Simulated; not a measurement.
# Bands by layer and vacuum level of the (110) face of CSO (12-atom slab)

How far below the vacuum do the levels of the (110) face of CSO (12-atom slab) lie, and where along the normal do they sit?

Method: DFT, LDA, plane-wave PAW, default files, scalar-relativistic.

This is a report of a sequence of runs, with most program output left out.

### Step 1. Starting point

It takes space group R3m (No. 160, trigonal). Conventional cell: a = 6.588 Å, b = 6.588 Å, c = 6.071 Å, α = 90.00°, β = 90.00°, γ = 120.00°. S has 1 C at 1.56 Å nearest. Nearest to O lie 1 C at 1.18 Å. C has 1 O at 1.18 Å and 1 S at 1.56 Å nearest. Farther neighbours and most contacts between anions are not listed.

### Step 2. The crystal that the slab is cut from

The crystal itself, as given and without relaxation, is the reference for what the surface changes.

The input, input.yaml:

```yaml
crystal:
  lattice:
    - [3.2939890256, 1.9017854506, 2.0235195782]
    - [-3.2939890256, 1.9017854506, 2.0235195782]
    - [0.0, -3.8035709013, 2.0235195782]
  atoms:
    - { symbol: S, position: [0.541004, 0.541004, 0.541004] }
    - { symbol: O, position: [0.991493, 0.991493, 0.991493] }
    - { symbol: C, position: [0.797703, 0.797703, 0.797703] }
kpoints:
  mp_grid: { grid: [8, 8, 8] }
scf:
  occupations: { method: fermi_dirac, width: 0.02 }
  n_extra_bands: 12
hamiltonian:
  xc: lda
  pseudopotentials: { kind: paw }
output:
  forces: true
  stress: true
  efg: { contact_densities: true }
  dos:
    projected: true
    de: 0.05
    e_range: [-30, 12]
    nscf_kmesh: { grid: [10, 10, 10] }
```

The run is started by

```console
dft run input.yaml --threads 4 --pin off --max-ram 8192MiB --backend cpu --events-out ev --progress --plain --runs-dir out
```

The job ended after 4.4 s (4 threads of Intel Xeon at 2.60GHz (Ice Lake), shared host; peak memory 0.51 GiB).

This step gave:

```yaml
free_energy: -1666.1829 eV
fermi_energy: 0.4191 eV
symmetry_operations: 6
pressure: -2.312 GPa
gap_on_the_k_mesh: 4.775 eV
zero_of_energy: valence-band maximum
share_of_occupied_states_in_no_projected_shell: 0.01 of the occupied states in the window
```

Maxima picked by a test of local sharpness, so broad peaks and shoulders can be missing; peaks within 0.45 eV of a curve's cut are left out. Valence peaks, by row:

```
photon energy (eV)  binding energy (eV)  height (% of the maximum within 13 eV)  main shell  its share (%)
              40.8                20.81                                   8.526        O 2s          37.15
              40.8                13.26                                   9.556        C 2p          50.27
              40.8                6.107                                   32.79        O 2p          83.76
              40.8                4.307                                     100        O 2p          69.78
              40.8                0.207                                   68.79        O 2p          70.88
               150                20.81                                   16.93        O 2s          74.56
               150                13.26                                   13.72        S 3s          51.62
               150                6.157                                    34.6        O 2p          51.73
               150                4.257                                   73.76        O 2p          61.98
               150                0.207                                     100        S 3p           66.2
              1487                20.81                                    32.2        O 2s          87.97
              1487                13.26                                   44.36        S 3s          83.52
              1487                6.157                                   46.25        O 2s          48.26
              1487                4.207                                   63.43        S 3s          45.92
              1487                0.207                                     100        S 3p          90.85
              8048                20.81                                    43.9        O 2s          89.61
              8048                13.26                                   107.6        S 3s          93.03
              8048                6.157                                    74.7        S 3s          50.48
              8048                4.207                                     100        S 3s           78.7
              8048                0.207                                   62.45        S 3p          94.11
```

The spectra weight each projected shell by its atomic cross section (Dirac–Hartree–Slater) and angular factor, for unpolarised light with the analyser at 45° from the beam. Broadening, on top of any smearing of the DOS itself: a Gaussian of 0.15 eV and a Lorentzian of 0.05 eV plus 0.05 times the binding energy (full widths), Fermi edge at 77 K. Curves are cut 10 eV under the photon energy, above any shell that the free atom's threshold puts out of reach, or at the lower edge of the window: 22.4 eV at 40.8 eV, 22.4 eV at 150 eV, 22.4 eV at 1486.7 eV and 22.4 eV at 8047.8 eV. Dipole terms alone, which is rough above 3 keV; no background, satellites or final-state effects.

Share of each shell in the spectrum's area (%), by photon energy:

```
shell  40.8 eV  150 eV  1486.7 eV  8047.8 eV
 S 3s      2.8     8.7       33.1       57.8
 S 3p      5.7    23.9       23.7        9.9
 O 2s      5.0    18.3       29.7       26.7
 O 2p     63.0    37.5        7.0        1.3
 C 2s      4.1     6.1        5.8        4.2
 C 2p     19.4     5.6        0.7        0.1
```

### Step 3. Relaxation

System of this step: CSO. The cell holds 12 atoms: 4 C, 4 O and 4 S. Its edges and angles: a = 7.872 Å, b = 11.411 Å, c = 23.882 Å, α = 90.0°, β = 90.0°, γ = 165.1°. It derives from CSO. How the cell was made: stoichiometric; both faces alike. Regions: L1, 3 atoms (1 O, 1 S and 1 C); L2, 3 atoms (1 O, 1 C and 1 S); L3, 3 atoms (1 C, 1 O and 1 S); rest, 3 atoms (1 O, 1 S and 1 C). Vacuum lies along c.

The cut or typed positions aren't at rest, and spectra shift with geometry, so the relaxation comes first. 6 atoms are held to stand for the bulk.

The input, input.yaml:

```yaml
crystal:
  lattice:
    - [7.8716731314, 0.0, 0.0]
    - [-11.0272502627, 2.9332773569, 0.0]
    - [0.0, 0.0, 23.8819670768]
  atoms:
    - { symbol: C, position: [0.393109, 0.595406, 0.706891816] }
    - { symbol: O, position: [0.974479, 0.982986, 0.706891816] }
    - { symbol: S, position: [0.623012, 0.082008, 0.706891816] }
    - { symbol: O, position: [0.974479, 0.482986, 0.568963939] }
    - { symbol: S, position: [0.623012, 0.582008, 0.568963939] }
    - { symbol: C, position: [0.393109, 0.095406, 0.568963939] }
    - { symbol: C, position: [0.393109, 0.595406, 0.431036061] }
    - { symbol: S, position: [0.623012, 0.082008, 0.431036061] }
    - { symbol: O, position: [0.974479, 0.982986, 0.431036061] }
    - { symbol: O, position: [0.974479, 0.482986, 0.293108184] }
    - { symbol: S, position: [0.623012, 0.582008, 0.293108184] }
    - { symbol: C, position: [0.393109, 0.095406, 0.293108184] }
kpoints:
  mp_grid: { grid: [10, 8, 1] }
scf:
  occupations: { method: fermi_dirac, width: 0.02 }
  n_extra_bands: 11
hamiltonian:
  xc: lda
  pseudopotentials: { kind: paw }
output:
  forces: true
  write_potential: true
  volumetric_format: []
relax:
  f_tol: 0.03
  max_steps: 45
  constraints: [{ sites: [3, 4, 5, 6, 7, 8] }]
```

Wall time 2.1 min (4 threads); peak memory 1.3 GiB; 8.1 min of CPU time.

Relaxation path:

```
step  energy less that of the first step (eV)  largest force component (eV/Å)
   1                                   0.0000                          1.3812
   2                                  -0.0613                          0.3378
   3                                  -0.1083                          0.2083
   4                                  -0.1437                          0.1534
   5                                  -0.1568                          0.2069
   6                                  -0.1591                          0.0407
   7                                  -0.1599                          0.0355
   8                                  -0.1597                          0.0303
   9                                  -0.1601                          0.0119
```

Relaxation step 8 was tried and not accepted.

The run keeps the 2 symmetry operations that it works with, so distortions that break them were not tested.

The atoms that moved most (Å):

```
atom      dx      dy      dz  length
 O10  -0.214  -0.045   0.693   0.727
  O2  -0.214  -0.045  -0.693   0.727
 C12  -0.088  -0.056   0.686   0.694
  C1  -0.088  -0.056  -0.686   0.694
  S3   0.073  -0.088  -0.681   0.690
 S11   0.073  -0.088   0.681   0.690
```

Final coordinates:

```cif
data_structure
_symmetry_space_group_name_H-M 'P 1'
_symmetry_Int_Tables_number 1
_cell_length_a 7.8717
_cell_length_b 11.4107
_cell_length_c 23.8820
_cell_angle_alpha 90.000
_cell_angle_beta 90.000
_cell_angle_gamma 165.104
_cell_volume 551.43
loop_
_atom_site_label
_atom_site_type_symbol
_atom_site_fract_x
_atom_site_fract_y
_atom_site_fract_z
_atom_site_occupancy
C1 C 0.35523 0.57634 0.67817 1
O2 O 0.92569 0.96752 0.67787 1
S3 S 0.59034 0.05210 0.67839 1
O4 O 0.97448 0.48299 0.56896 1
S5 S 0.62301 0.58201 0.56896 1
C6 C 0.39311 0.09541 0.56896 1
C7 C 0.39311 0.59541 0.43104 1
S8 S 0.62301 0.08201 0.43104 1
O9 O 0.97448 0.98299 0.43104 1
O10 O 0.92569 0.46752 0.32213 1
S11 S 0.59034 0.55210 0.32161 1
C12 C 0.35523 0.07634 0.32183 1
```

This step gave:

* free energy: -6664.7824 eV
* Fermi energy: -1.986 eV
* symmetry operations: 2
* gap on the k-mesh: 4.709 eV
* ionisation potential, upper face: 7.370 eV
* upper vacuum level less the lowest empty level (Kohn–Sham affinity): 2.661 eV
* ionisation potential, lower face: 7.370 eV

Moves this large partly reflect the lattice, which isn't this functional's own: the parent crystal stands at -2.3 GPa.

### Step 4. Bands by layer

The main run: bands along the zone's path, each state's share in the top and middle regions, the DOS and the planar potential.

The input, input.yaml:

```yaml
crystal:
  lattice:
    - [7.8716731314, 0.0, 0.0]
    - [-11.0272502627, 2.9332773569, 0.0]
    - [0.0, 0.0, 23.8819670768]
  atoms:
    - { symbol: C, position: [0.355232816, 0.5763429428, 0.6781662995] }
    - { symbol: O, position: [0.925692637, 0.9675228857, 0.6778670574] }
    - { symbol: S, position: [0.5903368876, 0.052102054, 0.6783852721] }
    - { symbol: O, position: [0.974479, 0.482986, 0.568963939] }
    - { symbol: S, position: [0.623012, 0.582008, 0.568963939] }
    - { symbol: C, position: [0.393109, 0.095406, 0.568963939] }
    - { symbol: C, position: [0.393109, 0.595406, 0.431036061] }
    - { symbol: S, position: [0.623012, 0.082008, 0.431036061] }
    - { symbol: O, position: [0.974479, 0.982986, 0.431036061] }
    - { symbol: O, position: [0.925692637, 0.4675228857, 0.3221329426] }
    - { symbol: S, position: [0.5903368876, 0.552102054, 0.3216147279] }
    - { symbol: C, position: [0.355232816, 0.0763429428, 0.3218337005] }
kpoints:
  mp_grid: { grid: [12, 10, 1] }
scf:
  occupations: { method: fermi_dirac, width: 0.02 }
  n_extra_bands: 16
hamiltonian:
  xc: lda
  pseudopotentials: { kind: paw }
output:
  forces: true
  write_potential: true
  volumetric_format: []
  efg: { contact_densities: true }
  dos:
    projected: true
    de: 0.05
    e_range: [-30, 12]
    method: { smearing: { sigma: 0.12, scheme: gaussian } }
  eigenstates:
    kpoints:
      - [0.5, 0.0, 0.0]
      - [0.45, 0.0, 0.0]
      - [0.4, 0.0, 0.0]
      - [0.35, 0.0, 0.0]
      - [0.3, 0.0, 0.0]
      - [0.25, 0.0, 0.0]
      # [... 28 more points ...]
      - [0.25, -0.25, 0.0]
      - [0.375, -0.375, 0.0]
    e_range: [-8.0, 6.0]
    unfold:
      supercell_matrix: [[1, 0, 0], [0, 1, 0], [0, 0, 1]]
      layers:
        axis: 3
        edges: [0.154125, 0.376584, 0.44503, 0.55497, 0.623415, 0.845875]
```

Run time: 46 s. Hardware: 4 threads; peak memory 1.8 GiB.

This step gave:

* free energy: -6664.7826 eV
* Fermi energy: -1.989 eV
* gap on the k-mesh: 4.699 eV
* ionisation potential, upper face: 7.369 eV
* upper vacuum level less the lowest empty level (Kohn–Sham affinity): 2.67 eV
* ionisation potential, lower face: 7.369 eV

A(k,E), total over k along the path and E. Zero: valence-band maximum.

Ten even steps from '_' (0.2 eV⁻¹) to '@' (10.1 eV⁻¹), each cell a mean:
```
..::----....::::::::....--::::------....::--::..::::::::::..
____________......::..________..::..____________..::..::..__
++--....::----::::--==--::----....::====::..::==--::::::::--
==++##**++++++****++++++**++++******==++******++++******++==
....::--::::--====--::::::----==--::....::--::::::--====----
____________________________________________________________
____________________________________________________________
____________________________________________________________
____________________________________________________________
____________________________________________________________
____________________________________________________________
____________________________________________________________
====++**++++++++++++==++**++++++++======++**++++++++++++++++
****++==++++++++++++++++====++++++++****++====++++++++++++++
..__________________________________________________________
____________________________________________________________
____________________________________________________________
____________________________________________________________
____________________________________________________..______
--==++++====++****++====++++++****==----==++======******++==
@@@@%%%%@@@@@@%%%%@@@@@@%%##%%%%%%@@@@@@%%%%@@@@@@%%%%%%%%%%
==--------==--::::::------==--::::::--==----------::::::--==
```
Columns: k along the path (Å⁻¹) from 0 to 5.81 (not evenly spaced); rows upwards: E (eV) from -5.35 to 7.07.

A(k,E), top over k along the path and E. Zero: valence-band maximum.

Values in eV⁻¹, 12 rows by 16 columns, each cell a mean:
```
0.33 0.65 0.33 0.60 0.63 0.50 0.48 0.44 0.78 0.55 0.35 0.59 0.35 0.63 0.64 0.46
1.26 1.06 1.07 1.08 1.05 1.14 1.14 1.01 0.90 1.15 1.23 1.09 1.12 1.08 1.02 1.00
0.43 0.69 0.64 0.74 0.98 0.60 0.57 0.71 0.89 0.58 0.45 0.65 0.58 0.83 0.97 0.73
0.06 0.07 0.07 0.08 0.09 0.07 0.07 0.07 0.08 0.07 0.06 0.07 0.07 0.08 0.09 0.08
0.04 0.05 0.04 0.05 0.05 0.04 0.04 0.05 0.05 0.04 0.04 0.05 0.04 0.05 0.05 0.05
0.07 0.07 0.07 0.07 0.07 0.07 0.07 0.07 0.07 0.07 0.07 0.07 0.07 0.07 0.07 0.07
0.61 0.73 0.73 0.67 0.65 0.66 0.76 0.71 0.69 0.62 0.65 0.77 0.71 0.66 0.66 0.69
1.10 0.99 0.99 1.04 1.07 1.05 0.95 1.00 1.03 1.09 1.06 0.95 1.00 1.06 1.06 1.02
0.10 0.09 0.10 0.10 0.10 0.10 0.09 0.10 0.10 0.10 0.10 0.09 0.10 0.10 0.10 0.10
0.09 0.10 0.10 0.10 0.11 0.09 0.10 0.10 0.11 0.10 0.09 0.10 0.09 0.10 0.11 0.10
0.71 1.00 0.88 0.96 1.16 0.81 0.91 0.98 1.08 0.82 0.75 0.99 0.81 1.04 1.16 0.99
1.80 1.52 1.64 1.55 1.37 1.70 1.60 1.53 1.44 1.70 1.75 1.52 1.70 1.48 1.36 1.52
```
Columns: k along the path (Å⁻¹) from 0 to 5.81 (not evenly spaced); rows upwards: E (eV) from -5.35 to 7.07.

A(k,E), middle over k along the path and E. Zero: valence-band maximum.

Ten even steps from '_' (0.02 eV⁻¹) to '@' (1.27 eV⁻¹), each cell a mean:
```
..::==++....::----::::..==--::--====....--++::..::------::..
..__....__..::....::..________::::....____..__..::........__
++--....--====------==--::----....::====::..::====--------==
++**####**++**####**++**##**++####**++++####**++++######**++
::--====------++**==::--====--++++--::::--====----++**++==--
____________________________________________________________
____________________________________________________________
____________________________________________________________
____________________________________________________________
____________________________________________________________
____________________________________________________________
__________________________....__________________________....
++++**##********##******##********++++++**##********##******
%%####************######**********########******##**********
....____......____......__....____......______....______....
____________________________________________________________
____________________________________________________________
____________________________________________________________
____________________________________________________..______
====++**++==++**##++====++++++****++====++**++==++**##**++++
@@@@%%##%%%%%%####%%@@@@%%########%%@@@@%%##%%%%%%##**######
--::::::------::::::----::----::::::----::::::----::::::----
```
Columns: k along the path (Å⁻¹) from 0 to 5.81 (not evenly spaced); rows upwards: E (eV) from -5.35 to 7.07.

Peaks of A(k,E) at the labelled points: for each region the eleven nearest the zero at most, each over 6 % of that point's highest, and the highest may be left out; weight and spread sum the levels within three half widths or 0.3 eV, so near peaks share levels. Peaks of the spectral function, the first 40 of 78 rows:

```
point  weight on  E (eV)  A (1/eV)  weight near the peak  rms spread of levels (eV)
(½,0)      total   -4.67     10.85                    12                      0.229
(½,0)      total   -0.49     8.329                     8                      0.203
(½,0)      total    5.63      7.27                     6                      0.159
(½,0)        top   -4.69     2.938                 3.001                      0.218
(½,0)        top   -0.35     2.263                     2                      0.176
(½,0)        top    5.63     2.002                  1.56                      0.145
(½,0)     middle   -4.39     1.416                 1.504                       0.22
(½,0)     middle   -0.55      1.38                 1.284                      0.237
(½,0)     middle   -0.09     0.827                 1.284                      0.237
(½,0)     middle    4.91     0.713                 0.653                      0.215
(½,0)     middle    5.63     0.873                 0.701                      0.163
    Γ      total   -4.23     10.86                    11                      0.221
    Γ      total   -0.27      12.1                     8                       0.05
    Γ      total    4.83     9.582                     8                      0.161
    Γ      total    6.11     2.518                     2                      0.261
    Γ      total    6.85     3.351                     3                      0.229
    Γ        top   -4.45     2.507                 2.999                      0.262
    Γ        top   -0.27     3.007                 1.999                      0.052
    Γ        top    4.87     2.263                  1.98                      0.161
    Γ        top    6.11     0.837                 0.654                      0.258
    Γ        top    6.75     0.698                  0.59                      0.252
    Γ     middle   -4.17     1.368                 1.251                      0.212
    Γ     middle   -0.27     1.922                 1.266                      0.048
    Γ     middle    4.79     1.542                 1.223                      0.163
    Γ     middle    5.57     0.545                 0.513                      0.291
    Γ     middle    6.83     0.646                  0.48                      0.125
(0,½)      total   -4.87      7.43                     8                      0.259
(0,½)      total   -4.27     10.49                    10                       0.25
(0,½)      total   -0.23     12.24                     8                      0.043
(0,½)      total    4.89     7.472                     8                      0.211
(0,½)      total    5.19     7.095                     8                      0.211
(0,½)      total    6.95      6.33                     4                      0.035
(0,½)        top   -4.89     2.123                 2.073                      0.254
(0,½)        top   -4.25     2.362                 2.306                      0.257
(0,½)        top   -0.21     3.102                     2                      0.036
(0,½)        top    5.27     2.131                 2.002                      0.202
(0,½)        top    6.97     1.588                 0.995                      0.032
(0,½)     middle   -4.87     0.728                 0.977                      0.259
(0,½)     middle   -4.29      1.48                 1.278                      0.213
(0,½)     middle   -0.25     1.969                 1.262                      0.032
```

[end of part 1 of 3]

[Logs are printed without paths, hosts, clocks, repeated set-up lines and the standing remarks that a program may print on its own settings, such as how far it seeks lower states.]

[Hosts, paths, dates, database ids (printed as entryN), source tags and the programs' standing remarks are cut or masked in the printed files.]

[Maps of the electrostatic potential energy from the program leave out the sawtooth potential of an applied field or a dipole correction, so their vacuum need not be flat; work functions include it.]
